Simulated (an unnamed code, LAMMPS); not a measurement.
# A ladder of settings on Li+ TFSI- in ethylene carbonate at 330 K (106 atoms)

One fixed geometry of Li+ TFSI- in ethylene carbonate at 330 K (106 atoms) is solved on a ladder of settings. A setting counts as converged where the r.m.s. difference of forces stays under 1 % of the r.m.s. force.

Calculated with the unnamed code; Kohn-Sham DFT, PBE+D4, PAW (set soft_2), plane waves.

This is a report of a sequence of runs, with most program output left out.

## 1. Set-up

The cell holds 106 atoms: 1 N, 2 S, 31 O, 29 C, 6 F, 36 H and 1 Li. Its edges and angles: a = 10.770 Å, b = 10.770 Å, c = 10.770 Å, α = 90.0°, β = 90.0°, γ = 90.0°. 9 ethylene carbonate, 1 Li+, 1 TFSI- placed at random, at 1.44 g/cm³; overlaps pushed apart, then 10 ps at 550 K with Joung-Cheatham ions (J. Phys. Chem. B 112, 9020 (2008)); MMFF94 bonds, angles, torsions, charges and radii (Halgren, J. Comput. Chem. 17, 490 (1996)) in harmonic and 12-6 forms; charges of ions scaled by 0.8. Snapshot after 30 ps at 330 K and fixed volume.

Before any run, some limits are plain. The network of contacts between molecules at the start is that of the classical potential that made the cell, and needn't be the one that DFT or experiment would give. The density was typed from a rule of thumb and may lie off the real one at this temperature. Sampling is at Γ alone, for a cell whose shortest periodic width is 11 Å.

## 2. The classical run that made the cell

A classical potential makes the cell.

This step: classical MD, Joung-Cheatham ions (J. Phys. Chem. B 112, 9020 (2008)); MMFF94 bonds, angles, torsions, charges and radii (Halgren, J. Comput. Chem. 17, 490 (1996)) in harmonic and 12-6 forms; charges of ions scaled by 0.8 (LAMMPS 22 Jul 2025 - Update 4).

File in.lmp:

```
# Li+ TFSI- in ethylene carbonate
units real
atom_style full
boundary p p p
bond_style harmonic
angle_style harmonic
dihedral_style opls
improper_style harmonic
special_bonds lj 0 0 0.5 coul 0 0 0.75
read_data data.lmp
neigh_modify delay 0 every 1 check yes one 4000
comm_modify cutoff 12.0
timestep 0.5
thermo_style custom step time temp pe press density
thermo_modify norm yes
# push overlapping molecules apart
pair_style soft 2.6
pair_coeff * * 0.0
variable a equal ramp(1,60)
fix ad all adapt 1 pair soft a * * v_a
velocity all create 550 674307 mom yes dist gaussian
fix lim all nve/limit 0.03
fix lan all langevin 550 550 50 674308 zero yes
thermo 1000
run 3000 post no
unfix ad
pair_style lj/cut/coul/long 9.0
pair_modify mix arithmetic tail yes
pair_coeff 1 1 0.0721 3.5530   # N
pair_coeff 2 2 0.2681 3.4180   # S
pair_coeff 3 3 0.0763 3.0960   # O
pair_coeff 4 4 0.0678 3.3680   # C
pair_coeff 5 5 0.0801 2.5590   # F
pair_coeff 6 6 0.0763 2.9870   # O
# [... 22 lines left out ...]
compute msd all msd com yes
thermo 7500
fix md all nvt temp 330 330 100
run 30000 post no
print "== T330: mean square displacement over the hold $(c_msd[4]:%.2f) A^2"
unfix md
uncompute msd
write_dump all custom T330.dump id type xs ys zs modify sort id
```

The run is started by

```bash
$ lmp -in in.lmp -log none -nocite
```

The input also reads data.lmp (atoms, bonds and types; not printed here).

## 3. Plane-wave single point

The first run fixes the reference, at a cutoff of 420 eV.

File input.yaml:

```yaml
crystal:
  lattice:
    - [10.77022, 0.0, 0.0]
    - [0.0, 10.77022, 0.0]
    - [0.0, 0.0, 10.77022]
  atoms:
    - { symbol: "N", position: [0.90999, 0.44651, 0.38162] }
    - { symbol: S, position: [0.84183, 0.56805, 0.33344] }
    - { symbol: O, position: [0.70969, 0.57057, 0.31641] }
    - { symbol: O, position: [0.89067, 0.67216, 0.39807] }
    - { symbol: C, position: [0.90426, 0.57765, 0.17628] }
    - { symbol: F, position: [0.00914, 0.50803, 0.15875] }
    - { symbol: F, position: [0.93408, 0.70113, 0.15605] }
    - { symbol: F, position: [0.82451, 0.54731, 0.08508] }
    - { symbol: S, position: [0.84235, 0.32688, 0.3419] }
    - { symbol: O, position: [0.79888, 0.3194, 0.21298] }
    - { symbol: O, position: [0.90566, 0.21044, 0.37991] }
    - { symbol: C, position: [0.70651, 0.33144, 0.43686] }
    - { symbol: F, position: [0.66946, 0.22405, 0.48002] }
    - { symbol: F, position: [0.72072, 0.39173, 0.54396] }
    - { symbol: F, position: [0.60428, 0.38338, 0.37852] }
    - { symbol: O, position: [0.31848, 0.95861, 0.84658] }
    - { symbol: C, position: [0.39291, 0.04258, 0.86548] }
    - { symbol: O, position: [0.41018, 0.08354, 0.98155] }
    - { symbol: C, position: [0.47636, 0.19412, 0.98002] }
    - { symbol: C, position: [0.54253, 0.18342, 0.86383] }
    - { symbol: O, position: [0.46253, 0.11633, 0.78388] }
    - { symbol: H, position: [0.40949, 0.26455, 0.98224] }
    - { symbol: H, position: [0.53748, 0.20761, 0.05779] }
    - { symbol: H, position: [0.56193, 0.27195, 0.81473] }
    - { symbol: H, position: [0.6252, 0.12802, 0.87415] }
    - { symbol: O, position: [0.3316, 0.68661, 0.90377] }
    - { symbol: C, position: [0.40306, 0.6233, 0.96925] }
    - { symbol: O, position: [0.35907, 0.5271, 0.03745] }
    - { symbol: C, position: [0.45335, 0.51579, 0.12764] }
    - { symbol: C, position: [0.57554, 0.55939, 0.07298] }
    - { symbol: O, position: [0.52568, 0.61864, 0.96752] }
    - { symbol: H, position: [0.4293, 0.56959, 0.21055] }
    - { symbol: H, position: [0.46087, 0.41744, 0.16221] }
    - { symbol: H, position: [0.62177, 0.63173, 0.13264] }
    - { symbol: H, position: [0.63441, 0.47967, 0.04642] }
    - { symbol: O, position: [0.80264, 0.3079, 0.78786] }
    - { symbol: C, position: [0.88218, 0.38673, 0.78666] }
    - { symbol: O, position: [0.9395, 0.42624, 0.68603] }
    - { symbol: C, position: [0.04493, 0.50025, 0.71275] }
    - { symbol: C, position: [0.99288, 0.55136, 0.83072] }
    - { symbol: O, position: [0.93064, 0.44743, 0.88824] }
    - { symbol: H, position: [0.1297, 0.43853, 0.73415] }
    - { symbol: H, position: [0.06028, 0.5674, 0.63927] }
    - { symbol: H, position: [0.07127, 0.57927, 0.89028] }
    - { symbol: H, position: [0.93208, 0.62527, 0.80964] }
    - { symbol: O, position: [0.15684, 0.2337, 0.83389] }
    - { symbol: C, position: [0.11324, 0.19195, 0.93106] }
    - { symbol: O, position: [0.04294, 0.08962, 0.94037] }
    - { symbol: C, position: [0.99353, 0.09951, 0.06413] }
    - { symbol: C, position: [0.09284, 0.1663, 0.13468] }
    - { symbol: O, position: [0.13877, 0.24576, 0.04293] }
    - { symbol: H, position: [0.90732, 0.14575, 0.06652] }
    - { symbol: H, position: [0.98764, 0.00326, 0.10571] }
    - { symbol: H, position: [0.06818, 0.21628, 0.21583] }
    - { symbol: H, position: [0.16594, 0.09991, 0.16501] }
    - { symbol: O, position: [0.19092, 0.79771, 0.08565] }
    - { symbol: C, position: [0.18425, 0.78446, 0.19964] }
    - { symbol: O, position: [0.21597, 0.67936, 0.25774] }
    - { symbol: C, position: [0.20248, 0.69829, 0.38485] }
    - { symbol: C, position: [0.13616, 0.82219, 0.40011] }
    - { symbol: O, position: [0.11793, 0.86069, 0.276] }
    - { symbol: H, position: [0.15133, 0.6213, 0.42917] }
    - { symbol: H, position: [0.29653, 0.70907, 0.42623] }
    - { symbol: H, position: [0.04812, 0.80883, 0.45342] }
    - { symbol: H, position: [0.19692, 0.89174, 0.43487] }
    - { symbol: O, position: [0.09979, 0.84364, 0.79948] }
    - { symbol: C, position: [0.04076, 0.90822, 0.73308] }
    - { symbol: O, position: [0.91444, 0.91342, 0.72998] }
    - { symbol: C, position: [0.87692, 0.02842, 0.69221] }
    - { symbol: C, position: [0.98986, 0.05468, 0.61446] }
    - { symbol: O, position: [0.0959, 0.00052, 0.66851] }
    - { symbol: H, position: [0.79154, 0.0126, 0.64247] }
    - { symbol: H, position: [0.86738, 0.09372, 0.76675] }
    - { symbol: H, position: [0.97576, 0.01862, 0.52112] }
    - { symbol: H, position: [0.99159, 0.15219, 0.59357] }
    - { symbol: O, position: [0.64552, 0.90208, 0.81595] }
    - { symbol: C, position: [0.64589, 0.81641, 0.74286] }
    - { symbol: O, position: [0.59176, 0.81889, 0.62737] }
    [... 22 atom lines left out ...]
    - { symbol: O, position: [0.39092, 0.33298, 0.60598] }
    - { symbol: H, position: [0.17354, 0.24758, 0.43036] }
    - { symbol: H, position: [0.31816, 0.29034, 0.35762] }
    - { symbol: H, position: [0.27586, 0.18918, 0.6174] }
    - { symbol: H, position: [0.39449, 0.16791, 0.50604] }
    - { symbol: Li, position: [0.22653, 0.82496, 0.91356] }
kpoints:
  mp_grid: { grid: [1, 1, 1] }
hamiltonian:
  xc: pbe
  dispersion: d4
scf:
  occupations: { method: fermi_dirac, width: 0.025 }
output:
  forces: true
  stress: true
  populations: true
  dos:
    method: { smearing: { sigma: 0.15 } }
    de: 0.1
    projected: { site_lists: { C: [C], F: [F], H: [H], Li: [Li], "N": ["N"] } }
  eigenvalues: true
  write_density: true
  write_potential: true
  volumetric_format: npy
```

The run is started by

```bash
$ dft run input.yaml --threads 4 --pin off --max-ram 15872MiB --backend cpu --events-out ev --progress --plain --runs-dir out
```

It took 21 s on 4 threads of Arm Neoverse V1, shared host; peak memory 1.4 GiB.

The program notes that the exchange-correlation potential is rough where the density is thin.

Read from the output:

```
free energy                                      : -32663.8412 eV
free energy per atom                             : -308.1494 eV/atom
SCF cycles                                       : 11
pressure                                         : 3.292 GPa
r.m.s. force component                           : 1.123 eV/Å
longest force                                    : 4.532 eV/Å
Fermi energy                                     : 1.838 eV
gap (highest filled to lowest empty level) : 5.086 eV
spilling of the projection                       : 0.01411
```

The r.m.s. force component of 1.1 eV/Å and the pressure of 3.3 GPa set the scale for the differences below.

## 4. Cutoff 350 eV

The basis is cut, and this run measures the price in accuracy. It goes from 420 to 350 eV.

Changes to input.yaml since step 3:

```diff
@@ -19,3 +19,3 @@
   dos:
-    method: { smearing: { sigma: 0.15 } }
+    method: { smearing: { sigma: 0.08 } }
     de: 0.1
@@ -23,4 +23,3 @@
   eigenvalues: true
-  write_density: true
-  write_potential: true
-  volumetric_format: npy
+basis:
+  ecutwfc: "350 eV"
```

It took 16 s on 4 threads; peak memory 1.2 GiB; 61 s of CPU time.

The program notes that the cutoff lies under the one recommended for these potentials.

Forces differ from the reference by 28 meV/Å r.m.s., 2.5 % of their size, over a tolerance of 1 %; the energy by +42 meV/atom and the pressure by +0.21 GPa.

## 5. Own harder PAW set (1050 eV)

The potentials are swapped, which tests an error that a higher cutoff doesn't remove. Both sets freeze the same number of core electrons. Besides, the cutoff goes from 420 to 1050 eV.

This step: Kohn-Sham DFT, PBE+D4, PAW (dft set), plane waves (unnamed code).

input.yaml, the sections that differ from step 4:

```yaml
hamiltonian:
  xc: pbe
  dispersion: d4
  pseudopotentials: { kind: paw, source: dft }
output:
  forces: true
  stress: true
  populations: intrinsic
  dos:
    method: { smearing: { sigma: 0.1 } }
    de: 0.1
    projected: { site_lists: { C: [C], F: [F], H: [H], Li: [Li], "N": ["N"] } }
  eigenvalues: true
# crystal, kpoints, scf: as in step 4
# basis: removed
```

It took 70 s on 4 threads; peak memory 5.4 GiB; 4.5 min of CPU time.

Keys that differ from the reference: hamiltonian.pseudopotentials.kind = "paw" and hamiltonian.pseudopotentials.source = "dft".

Forces differ from the reference by 15 meV/Å r.m.s., 1.3 % of their size; the pressure by +0.048 GPa and the gap by +0.0051 eV. It took 70 s and 13 cycles; the reference's time can't be set against it, since the two runs asked for unlike analyses.

## 6. Functional r2SCAN+D4 (500 eV)

The meta-GGA r2SCAN uses the kinetic energy density as well as the density and its gradient. Besides, the parameters of the dispersion term change with the functional and the cutoff goes from 420 to 500 eV.

This step: Kohn-Sham DFT, r2SCAN+D4, PAW (set soft_2), plane waves (unnamed code).

input.yaml, the sections that differ from step 5:

```yaml
hamiltonian:
  xc: r2scan
  dispersion: d4
output:
  forces: true
  stress: true
  populations: true
  dos:
    method: { smearing: { sigma: 0.15 } }
    de: 0.1
    projected: { site_lists: { C: [C], F: [F], H: [H], Li: [Li], "N": ["N"] } }
  eigenvalues: true
# crystal, kpoints, scf: as in step 5
```

Elapsed: 45 s, on 4 threads; peak memory 3.1 GiB; 2.9 min of CPU time.

Forces differ from the reference by 237 meV/Å r.m.s., 21 % of their size; the pressure by -2.3 GPa and the gap by +0.59 eV. It took 45 s and 10 cycles; the reference's time can't be set against it, since the two runs asked for unlike analyses.

## 7. Support functions high

With localised support functions most steps grow linearly with size, though the diagonalisation grows faster unless the density matrix is cut; this run measures error and cost at this size.

This step: Kohn-Sham DFT, PBE+D4, PAW (set soft_2), localised support functions (high) (unnamed code).

input.yaml, the sections that differ from step 6:

```yaml
hamiltonian:
  xc: pbe
  dispersion: d4
scf:
  occupations: { method: fermi_dirac, width: 0.025 }
  eigensolver: { kind: { support_functions: { accuracy: high } } }
  max_iter: 150
output:
  forces: true
  stress: true
  populations: true
  dos:
    method: { smearing: { sigma: 0.1 } }
    de: 0.1
    projected: { site_lists: { C: [C], F: [F], H: [H], Li: [Li], "N": ["N"] } }
  eigenvalues: true
# crystal, kpoints: as in step 6
```

It took 12 s on 4 threads; peak memory 0.72 GiB.

The run ended with an error.

The program's message: “Error: memory limit exceeded: the `scf loop` phase needs 14.77 GiB against the 14.40 GiB that it is held to where no share of the host's memory is typed; largest carriers: support functions 10.23 GiB, …”

## 8. Support functions high

After the refusal for memory the run is tried again with basis.xc_grid typed, in the hope of saving memory. Against the reference, the basis becomes support functions and the exchange-correlation grid changes.

Changes to input.yaml since step 7:

```diff
@@ -25 +25,3 @@
   eigenvalues: true
+basis:
+  xc_grid: 1
```

Wall time 12 s (4 threads); peak memory 0.74 GiB.

The run ended with an error.

The program's message: “Error: memory limit exceeded: the `scf loop` phase needs 14.71 GiB against the 14.40 GiB that it is held to where no share of the host's memory is typed; largest carriers: support functions 10.23 GiB, …”

Runs without a result: support functions high (refused); support functions high (refused).

## 9. All settings compared

Differences are against the plane-wave reference (Kohn-Sham DFT, PBE+D4, PAW (set soft_2), plane waves), whose r.m.s. force component is 1.12 eV/Å. Energies are set beside the reference only for runs with its functional, potentials and electron count. The program adds a Pulay correction for the finite basis to its stress, so pressure follows the cutoff otherwise than in a code without one. Times are for 4 threads of Arm Neoverse V1, shared host. The reference's time includes grids, which some other runs skip.

```csv
run,"Δ force, r.m.s. (meV/Å)",share of r.m.s. force (%),Δ energy (meV/atom),Δ pressure (GPa),Δ gap (eV),cycles,time,host memory (GiB)
reference,-,-,-,-,-,11,21 s,1.4
cutoff 350 eV,27.7,2.47,42.3,0.210,0.0022,11,16 s,1.2
own harder PAW set (1050 eV),14.9,1.32,-,0.0481,0.0051,13,70 s,5.4
functional r2SCAN+D4 (500 eV),237,21.1,-,-2.34,0.594,10,45 s,3.1
```

(Part 1 of 2 ends here.)

[Logs are printed without paths, hosts, clocks, repeated set-up lines and the standing remarks that a program may print on its own settings, such as how far it seeks lower states.]

[Hosts, paths, dates, database ids (printed as entryN), source tags and the programs' standing remarks are cut or masked in the printed files.]

[The MMFF94 radii named for the starting cell were scaled by 0.96; in molecules described by MMFF94, hydrogen bound to N, O or S took a small fixed 12-6 site in their place.]
